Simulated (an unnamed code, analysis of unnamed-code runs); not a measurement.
# A hop of H in CdP2 (Pna2_1), charge 0, part 3 of 3

Wanted: path and barrier of a jump of H in CdP2 (Pna2_1) at charge 0. The case: H_i hop between interstitial places, in a cell of 72 host atoms with 1 H put in.

unnamed code; plane-wave PAW DFT, PBEsol; nudged elastic band between two relaxed defect structures.

So far, barrier forward (eV): step 4 (nudged elastic band, charge 0, PBEsol) 0.359; step 6 (barrier from single points, PBEsol, denser k-mesh) 0.344.

### 8. Band with another choice: loose force tolerance

A loose tolerance shows how early the barrier settles.

This step: plane-wave PAW DFT, PBEsol; nudged elastic band between two relaxed defect structures.

Contents of q0_M1.try0/input.yaml:

```yaml
crystal:
  lattice:
    - [9.85872905, 5.38505584, 0.0]
    - [-9.85872905, 5.38505584, 0.0]
    - [0.0, 0.0, 15.46973576]
  atoms:
    - { symbol: Cd, position: [0.37761172, 0.02480133, 0.08388857] }
    - { symbol: Cd, position: [0.87659276, 0.52761088, 0.08204454] }
    - { symbol: Cd, position: [0.12825897, 0.47480684, 0.24838833] }
    - { symbol: Cd, position: [0.64936876, 0.98253637, 0.2536612] }
    - { symbol: Cd, position: [0.47383773, 0.62419122, 0.0812396] }
    - { symbol: Cd, position: [0.97466965, 0.12696984, 0.08200199] }
    - { symbol: Cd, position: [0.02891673, 0.87372387, 0.2489509] }
    - { symbol: Cd, position: [0.52822371, 0.37052331, 0.24701065] }
    - { symbol: P, position: [0.37916933, 0.86381172, 0.20107707] }
    - { symbol: P, position: [0.87020998, 0.36219756, 0.19828853] }
    - { symbol: P, position: [0.13584068, 0.63999003, 0.03309749] }
    - { symbol: P, position: [0.63395931, 0.14167175, 0.03040555] }
    - { symbol: P, position: [0.14016006, 0.13208839, 0.198111] }
    - { symbol: P, position: [0.6391003, 0.62857791, 0.19724553] }
    - { symbol: P, position: [0.36246434, 0.36602869, 0.03110115] }
    - { symbol: P, position: [0.86181697, 0.86828539, 0.03203755] }
    - { symbol: P, position: [0.34159974, 0.21782512, 0.13302405] }
    - { symbol: P, position: [0.84313209, 0.72086148, 0.13377295] }
    - { symbol: P, position: [0.16690613, 0.28450626, 0.29853596] }
    - { symbol: P, position: [0.65661688, 0.76951557, 0.3018136] }
    - { symbol: P, position: [0.28435613, 0.66087955, 0.1351827] }
    - { symbol: P, position: [0.78135711, 0.16153293, 0.13147888] }
    - { symbol: P, position: [0.22504884, 0.84193186, 0.29946295] }
    - { symbol: P, position: [0.72207009, 0.34094686, 0.30071449] }
    - { symbol: Cd, position: [0.37198736, 0.02543652, 0.41567258] }
    - { symbol: Cd, position: [0.8759304, 0.52483282, 0.41565538] }
    - { symbol: Cd, position: [0.12508079, 0.47396957, 0.58282623] }
    - { symbol: Cd, position: [0.6261094, 0.9731712, 0.58305315] }
    - { symbol: Cd, position: [0.47148685, 0.62339141, 0.41730042] }
    - { symbol: Cd, position: [0.96373246, 0.1243094, 0.40204828] }
    - { symbol: Cd, position: [0.02692066, 0.87673905, 0.58117049] }
    - { symbol: Cd, position: [0.52249951, 0.36970894, 0.58184236] }
    - { symbol: P, position: [0.3681556, 0.86160785, 0.53223649] }
    - { symbol: P, position: [0.86677675, 0.36135413, 0.53360771] }
    - { symbol: P, position: [0.13392308, 0.6394836, 0.36481965] }
    - { symbol: P, position: [0.63034776, 0.13972375, 0.36718145] }
    - { symbol: P, position: [0.1299507, 0.13161607, 0.52576726] }
    - { symbol: P, position: [0.63655685, 0.62936521, 0.53320063] }
    - { symbol: P, position: [0.36647988, 0.36871597, 0.36449559] }
    - { symbol: P, position: [0.86027171, 0.85870953, 0.36647999] }
    - { symbol: P, position: [0.33681949, 0.21750751, 0.46670931] }
    - { symbol: P, position: [0.83921782, 0.71448816, 0.46927694] }
    - { symbol: P, position: [0.15410929, 0.27671597, 0.63169257] }
    - { symbol: P, position: [0.65846376, 0.77850095, 0.63443307] }
    - { symbol: P, position: [0.27934282, 0.65862877, 0.46804139] }
    - { symbol: P, position: [0.77789902, 0.15974882, 0.46932285] }
    - { symbol: P, position: [0.21985652, 0.84204043, 0.63374089] }
    - { symbol: P, position: [0.71858289, 0.3414588, 0.63512632] }
    - { symbol: Cd, position: [0.37334631, 0.02636614, 0.74894055] }
    - { symbol: Cd, position: [0.87346123, 0.52699347, 0.74895046] }
    - { symbol: Cd, position: [0.12828164, 0.47456899, 0.91600543] }
    - { symbol: Cd, position: [0.62746503, 0.97427182, 0.91536463] }
    - { symbol: Cd, position: [0.47204403, 0.62512266, 0.74847204] }
    - { symbol: Cd, position: [0.97222355, 0.12568274, 0.74828932] }
    - { symbol: Cd, position: [0.02741694, 0.8740309, 0.91595004] }
    - { symbol: Cd, position: [0.52661405, 0.37348442, 0.91323224] }
    - { symbol: P, position: [0.36887624, 0.86240688, 0.86561386] }
    - { symbol: P, position: [0.87040157, 0.36302278, 0.8648617] }
    - { symbol: P, position: [0.13177159, 0.63987955, 0.6988823] }
    - { symbol: P, position: [0.63162075, 0.13894494, 0.69931349] }
    - { symbol: P, position: [0.13768703, 0.13166544, 0.8646925] }
    - { symbol: P, position: [0.63856241, 0.63244663, 0.86482202] }
    - { symbol: P, position: [0.35702166, 0.36621802, 0.69668385] }
    - { symbol: P, position: [0.86119165, 0.86775231, 0.69866528] }
    - { symbol: P, position: [0.33932617, 0.22000063, 0.79901768] }
    - { symbol: P, position: [0.84147957, 0.72080136, 0.80101739] }
    - { symbol: P, position: [0.15981878, 0.27955873, 0.96706615] }
    - { symbol: P, position: [0.65914616, 0.77973121, 0.96738907] }
    - { symbol: P, position: [0.27971663, 0.66004628, 0.8007795] }
    - { symbol: P, position: [0.78016748, 0.15995211, 0.80081747] }
    - { symbol: P, position: [0.22179467, 0.84189388, 0.96840511] }
    - { symbol: P, position: [0.72235598, 0.34427758, 0.96605458] }
    - { symbol: H, position: [0.84969134, 0.07894892, 0.29424989] }
basis:
  ecutwfc: 420
  xc_grid: 2
hamiltonian:
  xc: pbesol
kpoints:
  mp_grid: { grid: [1, 1, 1], shift: [0.25, 0.25, 0.25] }
magnetization:
  spin_polarized: true
  initial_magnetization: 1
  spin_locking: { lock_magnetization: hard }
scf:
  occupations: { method: fixed }
  max_iter: 120
output:
  forces: true
neb:
  images: 5
  f_tol: 0.15
  climbing: true
  initial_path: idpp
  max_iterations: 30
  order_check: false
  final_atoms:
    - { symbol: Cd, position: [0.3742205, 0.02704557, 0.08016127] }
    - { symbol: Cd, position: [0.87473572, 0.52779101, 0.08287754] }
    - { symbol: Cd, position: [0.12768013, 0.47507197, 0.24886101] }
    - { symbol: Cd, position: [0.62500566, 0.97422334, 0.24824764] }
[... 5 atom lines left out ...]
    - { symbol: P, position: [0.86891797, 0.36223977, 0.19903631] }
[... 2 atom lines left out ...]
    - { symbol: P, position: [0.1424084, 0.13424915, 0.19723078] }
[... 5 atom lines left out ...]
    - { symbol: P, position: [0.16232641, 0.28174158, 0.29828433] }
[... 2 atom lines left out ...]
    - { symbol: P, position: [0.78041767, 0.15959764, 0.13434502] }
[... 1 atom line left out ...]
    - { symbol: P, position: [0.72148954, 0.34351107, 0.3007872] }
[... 5 atom lines left out ...]
    - { symbol: Cd, position: [0.98357822, 0.15061193, 0.42074735] }
[... 5 atom lines left out ...]
    - { symbol: P, position: [0.62914816, 0.13945375, 0.36421843] }
[... 3 atom lines left out ...]
    - { symbol: P, position: [0.86483059, 0.87994109, 0.36803784] }
[... 5 atom lines left out ...]
    - { symbol: P, position: [0.76998141, 0.15680544, 0.46885136] }
[... 26 atom lines left out ...]
    - { symbol: H, position: [1.08025131, 0.35155507, 0.46107098] }
```

Launch:

```console
$ dft run input.yaml --threads 32 --pin off --max-ram 84787MiB --backend cuda --events-out ev --progress --plain --runs-dir out --max-vram 78GiB
```

The program printed:

```text
[...]
Crystal: 73 atoms, lattice volume = 1642.571 Å³
Basis set: ecut = 420 eV, 32099 PW (Γ), exchange–correlation on 160×160×216 points (8 copies of the dense FFT grid, shifted against one another)
[...]
SCF iter   2: F=—  HF=-231968.211562 eV  |F-HF|=—  |Δ(HF+E_count)|=    7.88e0  Δρ=1.45e-2 (↑1.45e-2 ↓1.41e-2)  dr2=2.01e1  dr2_m=1.71e-2  M=1.000 μB ∫|m|=1.018 μB  β_m=0.59  ethr=3.10e-3  ⟨swp⟩=2.0  H [...]
[...]
SCF iter  11: F=-231962.725652 eV  HF=-231962.725652 eV  |F-HF|=6.08e-9  |Δ(HF+E_count)|=   1.16e-8  Δρ=3.74e-7 (↑3.68e-7 ↓3.74e-7)  dr2=1.14e-8  dr2_m=5.64e-11  M=1.000 μB ∫|m|=1.095 μB  ethr=1.39e-1 [...]
SCF 1 converged in 11 iterations: F = -231962.725652 eV  dr2 = 1.14e-8
[...]
SCF 9 converged in 9 iterations: F = -231962.321154 eV  dr2 = 8.79e-9
[...]
SCF 31 converged in 9 iterations: F = -231962.725859 eV  dr2 = 2.56e-8
[...]
```

Run time: 27 s. Hardware: 1 × NVIDIA GB200 with 32 threads of Arm Neoverse V2, shared host; peak memory 3.5 GiB.

The run converged with other settings, drawn as a test and not checked for convergence; the results below rest on the first set.

What was changed: loose force tolerance.

Its highest image lies 0.37 eV above the start; the sound band gave 0.36 eV.

Here the change did no harm: 0.367 eV against the band's 0.359 eV.

### 9. Summary of results

```json
{
  "barrier forward": "0.36 eV",
  "barrier backward": "0.36 eV",
  "end less start": "0.00 eV",
  "hop length": "3.76 Å",
  "band iterations, as the log counts them": "6",
  "barrier from single points, PBEsol, denser k-mesh": "0.34 eV"
}
```

What this shows: The top of the band lies 0.36 eV above the start and 0.36 eV above the end, which are alike in energy and neighbours. For hydrogen, zero-point energy and tunnelling change the rate much, so no rate follows from this barrier alone. At the top H73 stands 1.90 Å from its nearest Cd, 0.10 Å closer than at the start. The order of the top as a saddle was not checked for all atoms, so a bent path could be lower. Keep in mind: one k-point off the zone centre stands for the whole zone; PBEsol makes the gap too small and tends to spread out bound carriers; spin–orbit coupling, which can matter with heavy atoms, is left out.

[Logs are printed without paths, hosts, clocks, repeated set-up lines and the standing remarks that a program may print on its own settings, such as how far it seeks lower states.]

[Hosts, paths, dates, database ids (printed as entryN), source tags and the programs' standing remarks are cut or masked in the printed files.]
